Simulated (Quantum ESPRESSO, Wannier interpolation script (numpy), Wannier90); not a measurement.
# Ir: Hall response at cheaper and tighter settings, part 2 of 2

Cheaper and tighter settings are run for Ir. Which results move, and what do they cost?

Quantum ESPRESSO and Wannier90; PBE, plane waves, spinors with spin–orbit coupling; Wannier interpolation.

So far, spin Hall conductivity: step 6 (interpolation on dense meshes) 282.

The database entry behind the starting cell differs from later determinations by our own check (0.1 to 0.3 % short, probably kX units), so it need not match the best structure at ambient conditions.

## 9. Sums over the zone

Level of this step: Wannier interpolation of PBE plane-wave DFT on spinors with spin-orbit coupling, PseudoDojo norm-conserving fully relativistic potentials; rigid bands, intrinsic parts (Wannier interpolation script (numpy)).

The same sums are made on Wannier90's model.

File berry.in:

```
seed = w
model = wannier90
reduce_mesh = true
fermi_energy = 26.14859
temperature = 300
threads = 8
electrons = 9
meshes = 42 42 42  96 96 96  144 144 144
outer_window = 14.75 69.41
frozen_window = 14.75 29.15
broadening = 0.2
```

On the command line:

```
$ python berry.py berry.in
```

The log of the run:

```text
Wannier interpolation of Berry-phase quantities

 bands 38, functions 18, k-points 216 (6 6 6), neighbours 8
 states in the outer window: 32 to 36; frozen: 10 to 12
 subspace: Omega_I = 14.6599 A^2 [...]; least singular value of the projections 8.85e-02; [...]; share on the trial orbitals 0.9891
 total spread 23.7272 A^2
   n      centre (A)                     spread (A^2)
   1    0.0000    0.0000    0.0000     1.6038
   2    0.0000    0.0000    0.0000     1.6038
   3    0.0000    0.0000    0.0000     2.0105
   4    0.0000    0.0000    0.0000     2.0105
   5    0.0000    0.0000    0.0000     2.0106
   6    0.0000    0.0000    0.0000     2.0106
[...]
sums are averaged over 96 operations of the point group (48 with time reversal)
 Fermi level of the model for 9 electrons at 300 K: 26.1853 eV (+37 meV from the typed one)
 model ready after 3 s

 anomalous Hall conductivity at the Fermi level (S/cm)
   mesh            T = 0: yz          zx          xy    |  T: yz          zx          xy       seconds   points summed
   42   42   42          0.0         0.0         0.0  |         0.0         0.0         0.0       5.8     74088
   96   96   96          0.0         0.0         0.0  |         0.0         0.0         0.0       2.6     31320
  144  144  144          0.0         0.0         0.0  |         0.0         0.0         0.0       7.0     89208
 mesh 42 42 42: spin Hall z:xy x:yz y:zx     289.8     289.8     289.8; orbital    4963.0    4963.0    4963.0; Nernst   0.000   0.000   0.000
 mesh 96 96 96: spin Hall z:xy x:yz y:zx     289.4     289.4     289.4; orbital    4960.4    4960.4    4960.4; Nernst   0.000   0.000   0.000
 mesh 144 144 144: spin Hall z:xy x:yz y:zx     291.5     291.5     291.5; orbital    4958.4    4958.4    4958.4; Nernst   0.000   0.000   0.000
 largest part removed by the averaging on the shifted mesh 42 42 42 (noise of model and mesh): ahc 0, shc 8, ohc 15

 at the Fermi level, T = 300 K: states below 9.000, density of states 0.897 /eV a cell
[...]
plasma energies xx yy zz (eV):   10.009   10.009   10.009
[...]
spin Hall conductivity ((hbar/e) S/cm); rows current, columns field
   x         0.0        0.0        0.0
             0.0        0.0      291.5
             0.0     -291.5        0.0
   y         0.0        0.0     -291.5
             0.0        0.0        0.0
           291.5        0.0        0.0
   z         0.0      291.5        0.0
          -291.5        0.0        0.0
             0.0        0.0        0.0
 orbital (atom-centred) Hall conductivity ((hbar/e) S/cm); rows current, columns field
   x         0.0        0.0        0.0
             0.0        0.0     4958.4
             0.0    -4958.4        0.0
   y         0.0        0.0    -4958.4
             0.0        0.0        0.0
          4958.4        0.0        0.0
   z         0.0     4958.4        0.0
         -4958.4        0.0        0.0
             0.0        0.0        0.0
[...]
done after 19 s
```

The job ended after 19 s (8 threads of Arm Neoverse V1, shared host; peak memory 0.27 GiB; 2.2 min of CPU time).

Counting electrons on the dense mesh moves the Fermi energy by +37 meV from the typed one; the mesh and smearing of the self-consistent run and the miss of the model all enter. All sums of the script use the moved value.

The model follows the run's bands within 1.5 eV of the Fermi energy to 8.4 meV r.m.s. and 63 meV at worst, inside the 50 and 400 meV that were set as limits.

On the meshes from coarse to fine the spin Hall component z:xy at 300 K reads 290, 289 and 292 (hbar/e) S/cm. The last step changes it by under 1 %, so at the Fermi energy the sum has settled for this model.

## 10. The state with spin–orbit coupling, Quantum ESPRESSO

The chain is run anew with the cutoff, the self-consistent mesh, the Wannier mesh and the top of the frozen window raised together, so their effects aren't told apart.

File scf.in:

```
&control
  calculation = 'scf', prefix = 'w', outdir = './tmp', pseudo_dir = './pseudo'
/
&system
  ibrav = 0, nat = 1, ntyp = 1
  ecutwfc = 68
  occupations = 'smearing', smearing = 'fd', degauss = 0.003675
  nbnd = 29
  noncolin = .true., lspinorb = .true.
/
&electrons
  conv_thr = 1e-09, mixing_beta = 0.4, mixing_mode = 'plain', electron_maxstep = 100
/
CELL_PARAMETERS angstrom
 0.00000000 1.91560000 1.91560000
 1.91560000 0.00000000 1.91560000
 1.91560000 1.91560000 0.00000000
ATOMIC_SPECIES
 Ir 1.0 Ir.upf
ATOMIC_POSITIONS crystal
 Ir 0.00000000 0.00000000 0.00000000
K_POINTS automatic
 12 12 12 0 0 0
```

On the command line:

```
$ OMP_NUM_THREADS=1 mpirun -n 8 pw.x -nk 8 -in scf.in > scf.out
```

The log of the run:

```text
[excerpt: banner, timings and solver notes left out]
[banner, memory and clock lines left out]
     bravais-lattice index     =            0
     lattice parameter (alat)  =       5.1194  a.u.
     unit-cell volume          =      94.8727 (a.u.)^3
     number of atoms/cell      =            1
     number of atomic types    =            1
     number of electrons       =        17.00
     number of Kohn-Sham states=           29
[...]
The total energy is F=E-TS. E is the sum of the following terms:
     one-electron contribution =     -32.80938005 Ry
     hartree contribution      =      28.98922248 Ry
     xc contribution           =     -43.87956090 Ry
     ewald contribution        =    -183.01657644 Ry
     convergence has been achieved in   7 iterations
     XML data file, charge density, pseudopotentials, collected wavefunctions
                                        0.00s GPU  (     294 calls)
                                        0.00s GPU  (     294 calls)
[key lines of the parts left out:]
!    total energy              =    -230.71671357 Ry
the Fermi energy is    26.2961 ev
```

Elapsed: 8.9 s, on 8 MPI ranks; 71 s of CPU time.

Read from the output:

```yaml
fermi_energy: 26.30 eV
```

The run, held to time reversal, converged; its Fermi energy lies at 26.30 eV on this program's zero.

Against the run before, the free energy moves by -2.4 meV an atom.

## 11. Subspace and localisation

Wannier90 is run for this member, with up to 200 localisation steps.

File w.win:

```
num_wann = 18
num_bands = 38
exclude_bands = 1-8
dis_win_max = 69.41
dis_froz_max = 30.3
dis_num_iter = 200
dis_conv_tol = 1e-7
dis_mix_ratio = 0.8
num_iter = 200
conv_tol = 1e-6
conv_window = 4
num_print_cycles = 50
guiding_centres = true
spinors = true
spn_formatted = true
write_u_matrices = true
begin projections
f=0.000000,0.000000,0.000000:s;p;d
end projections
begin unit_cell_cart
ang
 0.00000000 1.91560000 1.91560000
 1.91560000 0.00000000 1.91560000
 1.91560000 1.91560000 0.00000000
end unit_cell_cart
begin atoms_frac
Ir 0.00000000 0.00000000 0.00000000
end atoms_frac
mp_grid = 8 8 8
begin kpoints
 0.0000000000 0.0000000000 0.0000000000
 0.0000000000 0.0000000000 0.1250000000
 0.0000000000 0.0000000000 0.2500000000
 ... (the rest of the uniform mesh)
end kpoints
```

On the command line:

```
$ OMP_NUM_THREADS=1 mpirun -n 8 wannier90.x w > wannier90.out
```

The log of the run:

```text
[excerpt: banners, tables of k-points and intermediate centres left out]
                                    SYSTEM
                                    ------
                              Lattice Vectors (Ang)
                    a_1     0.000000   1.915600   1.915600
                    a_2     1.915600   0.000000   1.915600
                    a_3     1.915600   1.915600   0.000000
                   Unit Cell Volume:      14.05868  (Ang^3)
                        Reciprocal-Space Vectors (Ang^-1)
                    b_1    -1.640005   1.640005   1.640005
[...]
 All done: wannier90 exiting
```

Numbers from this step:

```yaml
gauge_invariant_spread: 15.21 Å²
diagonal_spread: 0.001530 Å²
off_diagonal_spread: 9.428 Å²
total_spread: 24.64 Å²
```

Interpolated by postw90 (geninterp) along a path through the zone, the model misses the run's bands near the Fermi energy by 3.2 meV r.m.s. (12 meV at most).

## 12. Sums over the zone

The same sums are made on Wannier90's model.

File berry.in:

```
seed = w
model = wannier90
reduce_mesh = true
fermi_energy = 26.29614
temperature = 300
threads = 8
electrons = 9
meshes = 48 48 48  96 96 96  144 144 144
outer_window = 14.75 69.41
frozen_window = 14.75 30.3
broadening = 0.2
```

On the command line:

```
$ python berry.py berry.in
```

The log of the run:

```text
Wannier interpolation of Berry-phase quantities

 bands 38, functions 18, k-points 512 (8 8 8), neighbours 8
 states in the outer window: 32 to 36; frozen: 10 to 12
 subspace: Omega_I = 15.2133 A^2 [...]; least singular value of the projections 8.86e-02; [...]; share on the trial orbitals 0.9896
 total spread 24.6425 A^2
   n      centre (A)                     spread (A^2)
   1    0.0000    0.0000    0.0000     1.6656
   2    0.0000    0.0000    0.0000     1.6656
   3    0.0000    0.0000    0.0000     2.1214
   4    0.0000    0.0000    0.0000     2.1214
   5    0.0000    0.0000    0.0000     2.1215
   6    0.0000    0.0000    0.0000     2.1215
[...]
sums are averaged over 96 operations of the point group (48 with time reversal)
 Fermi level of the model for 9 electrons at 300 K: 26.1829 eV (-113 meV from the typed one)
 model ready after 6 s

 anomalous Hall conductivity at the Fermi level (S/cm)
   mesh            T = 0: yz          zx          xy    |  T: yz          zx          xy       seconds   points summed
   48   48   48          0.0         0.0         0.0  |         0.0         0.0         0.0       8.4    110592
   96   96   96          0.0         0.0         0.0  |         0.0         0.0         0.0       3.0     36864
  144  144  144          0.0         0.0         0.0  |         0.0         0.0         0.0       7.8     99840
 mesh 48 48 48: spin Hall z:xy x:yz y:zx     263.9     263.9     263.9; orbital    4966.9    4966.9    4966.9; Nernst   0.000   0.000   0.000
 mesh 96 96 96: spin Hall z:xy x:yz y:zx     261.5     261.5     261.5; orbital    4973.8    4973.8    4973.8; Nernst   0.000   0.000   0.000
 mesh 144 144 144: spin Hall z:xy x:yz y:zx     262.5     262.5     262.5; orbital    4971.4    4971.4    4971.4; Nernst   0.000   0.000   0.000
 largest part removed by the averaging on the shifted mesh 48 48 48 (noise of model and mesh): ahc 0, shc 7, ohc 10

 at the Fermi level, T = 300 K: states below 9.000, density of states 0.898 /eV a cell
[...]
plasma energies xx yy zz (eV):    9.964    9.964    9.964
[...]
spin Hall conductivity ((hbar/e) S/cm); rows current, columns field
   x         0.0        0.0        0.0
             0.0        0.0      262.5
             0.0     -262.5        0.0
   y         0.0        0.0     -262.5
             0.0        0.0        0.0
           262.5        0.0        0.0
   z         0.0      262.5        0.0
          -262.5        0.0        0.0
             0.0        0.0        0.0
 orbital (atom-centred) Hall conductivity ((hbar/e) S/cm); rows current, columns field
   x         0.0        0.0        0.0
             0.0        0.0     4971.4
             0.0    -4971.4        0.0
   y         0.0        0.0    -4971.4
             0.0        0.0        0.0
          4971.4        0.0        0.0
   z         0.0     4971.4        0.0
         -4971.4        0.0        0.0
             0.0        0.0        0.0
[...]
done after 25 s
```

The job ended after 25 s (8 threads; peak memory 0.5 GiB; 2.7 min of CPU time).

Counting electrons on the dense mesh moves the Fermi energy by -113 meV from the typed one; the mesh and smearing of the self-consistent run and the miss of the model all enter. All sums of the script use the moved value.

The model follows the run's bands within 1.5 eV of the Fermi energy to 3.2 meV r.m.s. and 12 meV at worst, inside the 50 and 400 meV that were set as limits.

On the meshes from coarse to fine the spin Hall component z:xy at 300 K reads 264, 262 and 262 (hbar/e) S/cm. The last step changes it by under 1 %, so at the Fermi energy the sum has settled for this model.

## 13. The runs together

| run | spin Hall conductivity ((hbar/e) S/cm) | miss along the path near the Fermi energy, r.m.s. (eV) |
| --- | --- | --- |
| 693.9 eV, SCF 8×8×8, Wannier 5×5×5 | 282 | 0.0236 |
| 789.1 eV, SCF 9×9×9, Wannier 6×6×6 | 292 | 0.0084 |
| 925.2 eV, SCF 12×12×12, Wannier 8×8×8 | 262 | 0.0032 |

The runs together, line z:xy. Table of spin Hall conductivity, z:xy by shift of the Fermi energy, zero at the neutral filling; values in (hbar/e) S/cm:

| shift of the Fermi energy (eV) | 693.9 eV, SCF 8×8×8, Wannier 5×5×5 | 789.1 eV, SCF 9×9×9, Wannier 6×6×6 | 925.2 eV, SCF 12×12×12, Wannier 8×8×8 |
| --- | --- | --- | --- |
| -1.50 | -524 | -519 | -510 |
| -1.40 | -593 | -590 | -579 |
| -1.35 | -625 | -621 | -610 |
| -1.25 | -684 | -680 | -669 |
| -1.20 | -713 | -706 | -697 |
| -1.10 | -679 | -623 | -623 |
| -1.00 | -496 | -468 | -458 |
| -0.95 | -445 | -425 | -414 |
| -0.85 | -370 | -358 | -347 |
| -0.75 | -306 | -297 | -288 |
| -0.70 | -275 | -268 | -259 |
| -0.60 | -212 | -207 | -201 |
| -0.55 | -180 | -176 | -171 |
| -0.45 | -114 | -109 | -109 |
| -0.35 | -40.9 | -36.1 | -40.5 |
| -0.30 | -2.4 | 2.8 | -4.3 |
| -0.20 | 82.1 | 87.9 | 74.6 |
| -0.10 | 176 | 184 | 163 |
| -0.05 | 227 | 236 | 211 |
| 0.00 | 282 | 292 | 262 |
| 0.05 | 340 | 350 | 317 |
| 0.10 | 401 | 414 | 377 |
| 0.20 | 533 | 553 | 517 |
| 0.30 | 672 | 694 | 660 |
| 0.35 | 742 | 765 | 730 |
| 0.45 | 886 | 909 | 873 |
| 0.55 | 1045 | 1062 | 1030 |
| 0.60 | 1144 | 1151 | 1123 |
| 0.70 | 1422 | 1401 | 1383 |
| 0.75 | 1590 | 1561 | 1547 |
| 0.85 | 1898 | 1853 | 1846 |
| 0.95 | 2043 | 1967 | 1973 |
| 1.00 | 2057 | 1973 | 1984 |
| 1.10 | 2018 | 1936 | 1952 |
| 1.20 | 1918 | 1847 | 1862 |
| 1.25 | 1854 | 1788 | 1801 |
| 1.35 | 1716 | 1657 | 1665 |
| 1.40 | 1646 | 1589 | 1593 |
| 1.50 | 1519 | 1476 | 1475 |

## 14. Results

* spin Hall conductivity z:xy, 693.9 eV, SCF 8×8×8, Wannier 5×5×5: 282 (hbar/e) S/cm
* spin Hall conductivity z:xy, 789.1 eV, SCF 9×9×9, Wannier 6×6×6: 292 (hbar/e) S/cm
* spin Hall conductivity z:xy, 925.2 eV, SCF 12×12×12, Wannier 8×8×8: 262 (hbar/e) S/cm

What this shows: From the first to the last of the runs compared the spin Hall conductivity goes from 282 to 262 (hbar/e) S/cm; the last two still differ by 30, so even the tightest is not shown to be converged. Only the intrinsic part is computed; wherever there are carriers, scattering adds side-jump and skew parts of either sign.

[Logs and program files are shortened in this print: banners, set-up blocks, solver, clock and traceback lines can be left out without a mark of their own.]

[Logs are printed without paths, hosts, clocks, repeated set-up lines and the standing remarks that a program may print on its own settings, such as how far it seeks lower states.]

[Hosts, paths, dates, database ids (printed as entryN), source tags and the programs' standing remarks are cut or masked in the printed files.]

[Where a cell is said to come from a database of computed structures, the database is the Materials Project.]

[Lattice constants of own cells that a recipe calls measured were typed without a cited source.]

[This study's Quantum ESPRESSO runs used version 7.5.]
